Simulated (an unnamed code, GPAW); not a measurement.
# Optical response of NaCdCl3 (model structure), part 2 of 3

Aim: the dielectric function of NaCdCl3 (model structure), and the optical constants that follow from it. The structure is a model built here, which may or may not match a known phase. It was built so: All F replaced by Cl and Mg replaced by Cd in the Pm-3m structure of NaMgF3. The cell is first relaxed with the unnamed code.

GPAW 26.7.0; DFT, PBE, plane-wave PAW (GPAW data sets), scalar-relativistic, RPA, optical limit.

So far: The starting structure; Relaxation.

## 3. Ground state

First the ground state: is it a metal or has it a gap?

This step: DFT, PBE, plane-wave PAW (GPAW data sets), scalar-relativistic, ground state (GPAW 26.7.0).

gs.py reads:

```python
from ase import Atoms
from ase.dft.bandgap import bandgap
from gpaw import GPAW, PW, FermiDirac

atoms = Atoms(['Cd', 'Cl', 'Cl', 'Cl', 'Na'],
              cell=[[5.217218472900, 0.000000000000, 0.000000000000],
                    [0.000000000000, 5.217218472900, 0.000000000000],
                    [0.000000000000, 0.000000000000, 5.217218472900]],
              scaled_positions=[[0.500000000000, 0.500000000000, 0.500000000000],
                                [0.000000000000, 0.500000000000, 0.500000000000],
                                [0.500000000000, 0.000000000000, 0.500000000000],
                                [0.500000000000, 0.500000000000, 1.000000000000],
                                [1.000000000000, 0.000000000000, 0.000000000000]],
              pbc=[True, True, True])
atoms.calc = GPAW(mode=PW(500), xc='PBE', kpts={'size': (5, 5, 5), 'gamma': True},
                  occupations=FermiDirac(0.05), maxiter=150, txt='gs.txt')
print('energy (eV)', atoms.get_potential_energy())
print('Fermi level (eV)', atoms.calc.get_fermi_level())
print('valence electrons', atoms.calc.get_number_of_electrons())
print('gap (eV)', bandgap(atoms.calc, output=None)[0])
print('direct gap (eV)', bandgap(atoms.calc, direct=True, output=None)[0])
atoms.calc.write('gs.gpw')
```

On the command line:

```sh
$ OMP_NUM_THREADS=1 python gs.py
```

Numbers of over 12 decimals in the logs are rounded to 6 here.

Output:

```text
__  _  _
 | _ |_)|_||  |
 |__||  | ||/\| - 26.7.0

Versions:
  Python: 3.12.14
  ASE:    3.29.0
  Numpy:  2.5.5
  Scipy:  1.18.1
  Libxc:  7.0.0

Input parameters:
  mode=PW(ecut=500.0),
  kpts=MonkhorstPack(size=(5, 5, 5), gamma=True),
  maxiter=150,
  occupations=Occupations(name='fermi-dirac', width=0.05, fixmagmom=False),
  xc=XC(name='PBE')

Diagonalizing LCAO Hamiltonian
Converting LCAO to pw mode
    .------------.
   /|            |
  / |            |
 *  |            |
 |  |            |
 | Cl    Cd      |
 |  .--Cl--------.
 | /     Cl     /
 |/            /
 Na-----------*

Atoms  # Å, Bohr magnetons
|   | symbol |        x |        y |        z |    initial magnetic moments |
| 0 |     Cd | 2.608609 | 2.608609 | 2.608609 | ( 0.0000,  0.0000,  0.0000) |
| 1 |     Cl | 0.000000 | 2.608609 | 2.608609 | ( 0.0000,  0.0000,  0.0000) |
| 2 |     Cl | 2.608609 | 0.000000 | 2.608609 | ( 0.0000,  0.0000,  0.0000) |
| 3 |     Cl | 2.608609 | 2.608609 | 5.217218 | ( 0.0000,  0.0000,  0.0000) |
| 4 |     Na | 5.217218 | 0.000000 | 0.000000 | ( 0.0000,  0.0000,  0.0000) |

Unit cell  # Å
| periodic |        x |        y |        z |  lengths |    angles |
|      yes | 5.217218 | 0.000000 | 0.000000 | 5.217218 | 90.000000 |
|      yes | 0.000000 | 5.217218 | 0.000000 | 5.217218 | 90.000000 |
|      yes | 0.000000 | 0.000000 | 5.217218 | 5.217218 | 90.000000 |

Number of symmetries: 48
Symmetry operations  # r_c * U_cc + t_c -> r_c
|    | kind |            matrix            |
|  0 |  E   |  1, 0, 0,  0, 1, 0,  0, 0, 1 |
|  1 |  σ   |  1, 0, 0,  0, 1, 0,  0, 0,-1 |
|  2 |  σ   |  1, 0, 0,  0, 0, 1,  0, 1, 0 |
|  3 |  C4  |  1, 0, 0,  0, 0, 1,  0,-1, 0 |
|  4 |  C4  |  1, 0, 0,  0, 0,-1,  0, 1, 0 |
|  5 |  σ   |  1, 0, 0,  0, 0,-1,  0,-1, 0 |
|  6 |  σ   |  1, 0, 0,  0,-1, 0,  0, 0, 1 |
|  7 |  C2  |  1, 0, 0,  0,-1, 0,  0, 0,-1 |
|  8 |  σ   |  0, 1, 0,  1, 0, 0,  0, 0, 1 |
|  9 |  C2  |  0, 1, 0,  1, 0, 0,  0, 0,-1 |
| 10 |  C3  |  0, 1, 0,  0, 0, 1,  1, 0, 0 |
| 11 |  S6  |  0, 1, 0,  0, 0, 1, -1, 0, 0 |
| 12 |  S6  |  0, 1, 0,  0, 0,-1,  1, 0, 0 |
| 13 |  C3  |  0, 1, 0,  0, 0,-1, -1, 0, 0 |
| 14 |  C4  |  0, 1, 0, -1, 0, 0,  0, 0, 1 |
| 15 |  S4  |  0, 1, 0, -1, 0, 0,  0, 0,-1 |
| 16 |  C3  |  0, 0, 1,  1, 0, 0,  0, 1, 0 |
| 17 |  S6  |  0, 0, 1,  1, 0, 0,  0,-1, 0 |
| 18 |  σ   |  0, 0, 1,  0, 1, 0,  1, 0, 0 |
| 19 |  C4  |  0, 0, 1,  0, 1, 0, -1, 0, 0 |
| 20 |  C2  |  0, 0, 1,  0,-1, 0,  1, 0, 0 |
| 21 |  S4  |  0, 0, 1,  0,-1, 0, -1, 0, 0 |
| 22 |  S6  |  0, 0, 1, -1, 0, 0,  0, 1, 0 |
| 23 |  C3  |  0, 0, 1, -1, 0, 0,  0,-1, 0 |
| 24 |  S6  |  0, 0,-1,  1, 0, 0,  0, 1, 0 |
| 25 |  C3  |  0, 0,-1,  1, 0, 0,  0,-1, 0 |
| 26 |  C4  |  0, 0,-1,  0, 1, 0,  1, 0, 0 |
| 27 |  σ   |  0, 0,-1,  0, 1, 0, -1, 0, 0 |
| 28 |  S4  |  0, 0,-1,  0,-1, 0,  1, 0, 0 |
| 29 |  C2  |  0, 0,-1,  0,-1, 0, -1, 0, 0 |
| 30 |  C3  |  0, 0,-1, -1, 0, 0,  0, 1, 0 |
| 31 |  S6  |  0, 0,-1, -1, 0, 0,  0,-1, 0 |
| 32 |  C4  |  0,-1, 0,  1, 0, 0,  0, 0, 1 |
| 33 |  S4  |  0,-1, 0,  1, 0, 0,  0, 0,-1 |
| 34 |  S6  |  0,-1, 0,  0, 0, 1,  1, 0, 0 |
| 35 |  C3  |  0,-1, 0,  0, 0, 1, -1, 0, 0 |
| 36 |  C3  |  0,-1, 0,  0, 0,-1,  1, 0, 0 |
| 37 |  S6  |  0,-1, 0,  0, 0,-1, -1, 0, 0 |
| 38 |  σ   |  0,-1, 0, -1, 0, 0,  0, 0, 1 |
| 39 |  C2  |  0,-1, 0, -1, 0, 0,  0, 0,-1 |
| 40 |  σ   | -1, 0, 0,  0, 1, 0,  0, 0, 1 |
| 41 |  C2  | -1, 0, 0,  0, 1, 0,  0, 0,-1 |
| 42 |  C2  | -1, 0, 0,  0, 0, 1,  0, 1, 0 |
| 43 |  S4  | -1, 0, 0,  0, 0, 1,  0,-1, 0 |
| 44 |  S4  | -1, 0, 0,  0, 0,-1,  0, 1, 0 |
| 45 |  C2  | -1, 0, 0,  0, 0,-1,  0,-1, 0 |
| 46 |  C2  | -1, 0, 0,  0,-1, 0,  0, 0, 1 |
| 47 |  i   | -1, 0, 0,  0,-1, 0,  0, 0,-1 |

BZ-sampling:
  Number of BZ points: 125
  Number of IBZ points: 10

  Monkhorst-Pack size: [5, 5, 5]
  Monkhorst-Pack shift: [0, 0, 0]

K-points  # in reciprocal-cell coordinates
|   |                                coordinates |     weight |
| 0 | (  0.00000000,   0.00000000,   0.00000000) | 0.00800000 |
| 1 | (  0.20000000,   0.00000000,   0.00000000) | 0.04800000 |
| 2 | (  0.20000000,   0.20000000,   0.00000000) | 0.09600000 |
| 3 | (  0.20000000,   0.20000000,   0.20000000) | 0.06400000 |
| 4 | (  0.40000000,   0.00000000,   0.00000000) | 0.04800000 |
| 5 | (  0.40000000,   0.20000000,   0.00000000) | 0.19200000 |
| 6 | (  0.40000000,   0.20000000,   0.20000000) | 0.19200000 |
| 7 | (  0.40000000,   0.40000000,   0.00000000) | 0.09600000 |
| 8 | (  0.40000000,   0.40000000,   0.20000000) | 0.19200000 |
| 9 | (  0.40000000,   0.40000000,   0.40000000) | 0.06400000 |

Plane wave coefficients: 3695
Cutoff: 500.0 eV

Spin-components: 1 (collinear spins)
Bands:           28
Projectors:      26
Spin-degeneracy: 2
Datatype:        complex128

Parallelization:
  kpt:    1
  domain: 1
  band:   1

Density:
  Valence electrons: 40.0
  Components: 1
  Grid points: [27 27 27]
  Charge: 0.0  # |e|

Potential:
  Grid points: [27 27 27]

species:
  Cd:
    name:    Cadmium
    id:
    Z:       48.0
    valence: 12
    core:    36
    charge:  0.0  # [|e|]
    compensation charges:
      type: gauss
      rc: 0.38  # [Å]
      lmax: 2
    cutoffs:
      filter: 2.12  # [Å]
      core: 2.62  # [Å]
    projectors
    | kind |    occ | energy [eV] | rcut [Å] |
    |   5s |  2.000 |      -5.655 |    1.191 |
    |   5p |  0.000 |      -1.186 |    1.228 |
    |   4d | 10.000 |     -11.739 |    1.164 |
    |    s |        |      21.556 |    1.191 |
    |    p |        |      26.026 |    1.228 |
    |    d |        |      15.473 |    1.164 |

    Using partial waves for Cd as LCAO basis

  Cl:
    name:    Chlorine
    id:
    Z:       17.0
    valence: 7
    core:    10
    charge:  0.0  # [|e|]
    compensation charges:
      type: gauss
      rc: 0.25  # [Å]
      lmax: 2
    cutoffs:
      filter: 1.40  # [Å]
      core: 1.49  # [Å]
    projectors
    | kind |    occ | energy [eV] | rcut [Å] |
    |   3s |  2.000 |     -20.689 |    0.794 |
    |   3p |  5.000 |      -8.594 |    0.794 |
    |    s |        |       6.523 |    0.794 |
    |    p |        |      18.617 |    0.794 |
    |    d |        |       0.000 |    0.794 |

    Using partial waves for Cl as LCAO basis

  Na:
    name:    Sodium
    id:
    Z:       11.0
    valence: 7
    core:    4
    charge:  0.0  # [|e|]
    compensation charges:
      type: gauss
      rc: 0.37  # [Å]
      lmax: 2
    cutoffs:
      filter: 2.17  # [Å]
      core: 2.59  # [Å]
    projectors
    | kind |    occ | energy [eV] | rcut [Å] |
    |   3s |  1.000 |      -2.744 |    1.201 |
    |   2p |  6.000 |     -28.672 |    1.217 |
    |   3p |  0.000 |      -0.743 |    1.217 |
    |    s |        |      24.468 |    1.201 |
    |    d |        |       0.000 |    1.238 |

    Using partial waves for Na as LCAO basis

Reference energy: -194256.577021  # eV

eigensolver:
  PPCG
  Converge bands: occupied
  niter=2

density mixing:
  MSR1-Mixer
  Pratt-step length: 0.05
  Maximum mixing coefficient: 0.75
  Old densities: 10
  SVD Regularization: 0.005
  Good broyden scale: 1.0
  Trust region scale: 1.0
  Backstep threshold: 4.0
  History deletion threshold: 6.0
  Fourier metric: weight=20.0, sigma=0.015

occupation numbers:
  Fermi-Dirac:
    width: 0.0500  # eV

poisson solver:
  ecut: 4000.0  # eV

xc functional:
  name: PBE with 2 nearest neighbor stencil

convergence criteria:
- Maximum [total energy] change in last 3 cyles: 0.0005 eV / valence electron
- Maximum integral of absolute [dens]ity change: 0.0001 electrons / valence electron
- Maximum integral of absolute [eigenst]ate change: 4e-08 eV^2 / valence electron
maximum number of iterations: 150

SCF iterations
|iter     |      energy | eigst |  dens |
|iter:   1||  -14.809493 | -0.74 |       |
|iter:   2||  -14.612367 | -2.11 | -1.17 |
|iter:   3||  -13.791729 | -1.16 | -1.20 |
|iter:   4||  -13.787526 | -2.96 | -1.75 |
|iter:   5||  -13.788144c| -3.53 | -2.25 |
|iter:   6||  -13.788434c| -4.98 | -2.86 |
|iter:   7||  -13.788467c| -6.03 | -3.46 |
|iter:   8||  -13.788469c| -7.30 | -4.12c|
|iter:   9||  -13.788469c| -8.24c| -4.66c|

Converged in 9 steps
Energy contributions relative to reference atoms: (reference = -194256.577021)

Energy contributions:
  Kinetic:          28.179907
  Coulomb:         -26.010685
  Zero:              0.014885
  External:          0.000000
  Xc:              -15.972577
  Entropy:          -0.000000
  Spinorbit:         0.000000
  ----------------------------
  Free energy:     -13.788469
  Extrapolated:    -13.788469

dipole moment: (-24.416061, -24.416061, -24.416061)  # |e|*Ang

Fermi level: 1.114
Eigenvalues  # (at kpt = [0.000, 0.000, 0.000])
| band index |      eig [eV] | occ [0-2] |
|          0 |       -22.954 |     2.000 |
|        ... |               |           |
|         12 |        -2.691 |     2.000 |
|         13 |        -2.691 |     2.000 |
|         14 |        -0.641 |     2.000 |
|         15 |        -0.641 |     2.000 |
|         16 |        -0.641 |     2.000 |
|         17 |        -0.528 |     2.000 |
|         18 |        -0.528 |     2.000 |
|         19 |        -0.528 |     2.000 |
|         20 |         2.025 |     0.000 |
|         21 |         4.076 |     0.000 |
|         22 |         9.223 |     0.000 |
|         23 |         9.223 |     0.000 |
|         24 |         9.223 |     0.000 |
|         25 |        10.144 |     0.000 |
|         26 |        10.144 |     0.000 |
|         27 |        10.144 |     0.000 |

Gap: 1.993 eV
Transition (v -> c):
  (s=0, k=8, n=19, [0.40, 0.40, 0.20]) -> (s=0, k=0, n=20, [0.00, 0.00, 0.00])
Direct/indirect transitions are different
Direct gap: 2.553 eV
Transition at: (s=0, k=0, n=19, [0.00, 0.00, 0.00])

--- standard output ---
energy (eV) -13.788469
Fermi level (eV) 1.114224
valence electrons 40.0
gap (eV) 1.992588
direct gap (eV) 2.552920
```

This step gave:

* energy: -13.79 eV
* Fermi energy: 1.114 eV
* gap on the k-mesh: 1.993 eV
* direct gap on the mesh: 2.553 eV
* electrons: 40

There is a gap, 1.99 eV on this mesh (points off the mesh can give less), so no carriers' term is needed.

## 4. Bands for the response

The response needs many more empty bands than the density does.

This step: DFT, PBE, plane-wave PAW (GPAW data sets), scalar-relativistic, bands at fixed density (GPAW 26.7.0).

nscf.py reads:

```python
from ase.dft.bandgap import bandgap
from gpaw import GPAW, FermiDirac

calc = GPAW('gs.gpw').fixed_density(kpts={'size': (6, 6, 6), 'gamma': True}, nbands=72, convergence={'bands': 66},
                                    occupations=FermiDirac(0.001), txt='nscf.txt')
print('gap (eV)', bandgap(calc, output=None)[0])
print('direct gap (eV)', bandgap(calc, direct=True, output=None)[0])
print('top band over the Fermi level (eV)', min(calc.get_eigenvalues(kpt=k)[65] for k in range(len(calc.get_ibz_k_points()))) - calc.get_fermi_level())
calc.write('full.gpw', mode='all')
```

On the command line:

```sh
$ OMP_NUM_THREADS=1 python nscf.py
```

Output:

```text
Diagonalizing LCAO Hamiltonian
Converting LCAO to pw mode
convergence criteria:
- Maximum integral of absolute [eigenst]ate change: 4e-08 eV^2 / valence electron
maximum number of iterations: 150

SCF iterations
|iter     |      energy | eigst |  dens |
|iter:   1||             | +3.48 |       |
|iter:   2||             | +2.24 |       |
|iter:   3||             | +1.25 |       |
|iter:   4||             | +0.32 |       |
|iter:   5||             | -0.31 |       |
|iter:   6||             | -0.82 |       |
|iter:   7||             | -1.33 |       |
|iter:   8||             | -1.75 |       |
|iter:   9||             | -2.21 |       |
|iter:  10||             | -2.64 |       |
|iter:  11||             | -3.09 |       |
|iter:  12||             | -3.53 |       |
|iter:  13||             | -3.99 |       |
|iter:  14||             | -4.41 |       |
|iter:  15||             | -4.85 |       |
|iter:  16||             | -5.30 |       |
|iter:  17||             | -5.79 |       |
|iter:  18||             | -6.25 |       |
|iter:  19||             | -6.67 |       |
|iter:  20||             | -7.07 |       |
|iter:  21||             | -7.44c|       |
SCF steps: 21
  __  _  _
 | _ |_)|_||  |
 |__||  | ||/\| - 26.7.0

Versions:
  Python: 3.12.14
  ASE:    3.29.0
  Numpy:  2.5.5
  Scipy:  1.18.1
  Libxc:  7.0.0

Input parameters:
  mode=PW(ecut=500.0),
  convergence={'bands': 66},
  gpts=array([27, 27, 27]),
  kpts=MonkhorstPack(size=(6, 6, 6), gamma=True),
  maxiter=150,
  nbands=72,
  occupations=Occupations(name='fermi-dirac', width=0.001, fixmagmom=False),
  parallel={},
  xc=XC(name='PBE')

--- standard output ---
gap (eV) 1.814410
direct gap (eV) 2.552920
top band over the Fermi level (eV) 24.268556
```

Numbers from this step:

```
gap on the k-mesh : 1.814 eV
```

(Continued in part 3 of 3.)

[Machine, clock and banner lines and Python warnings are left out of the logs.]

[Logs are printed without paths, hosts, clocks, repeated set-up lines and the standing remarks that a program may print on its own settings, such as how far it seeks lower states.]

[Hosts, paths, dates, database ids (printed as entryN), source tags and the programs' standing remarks are cut or masked in the printed files.]
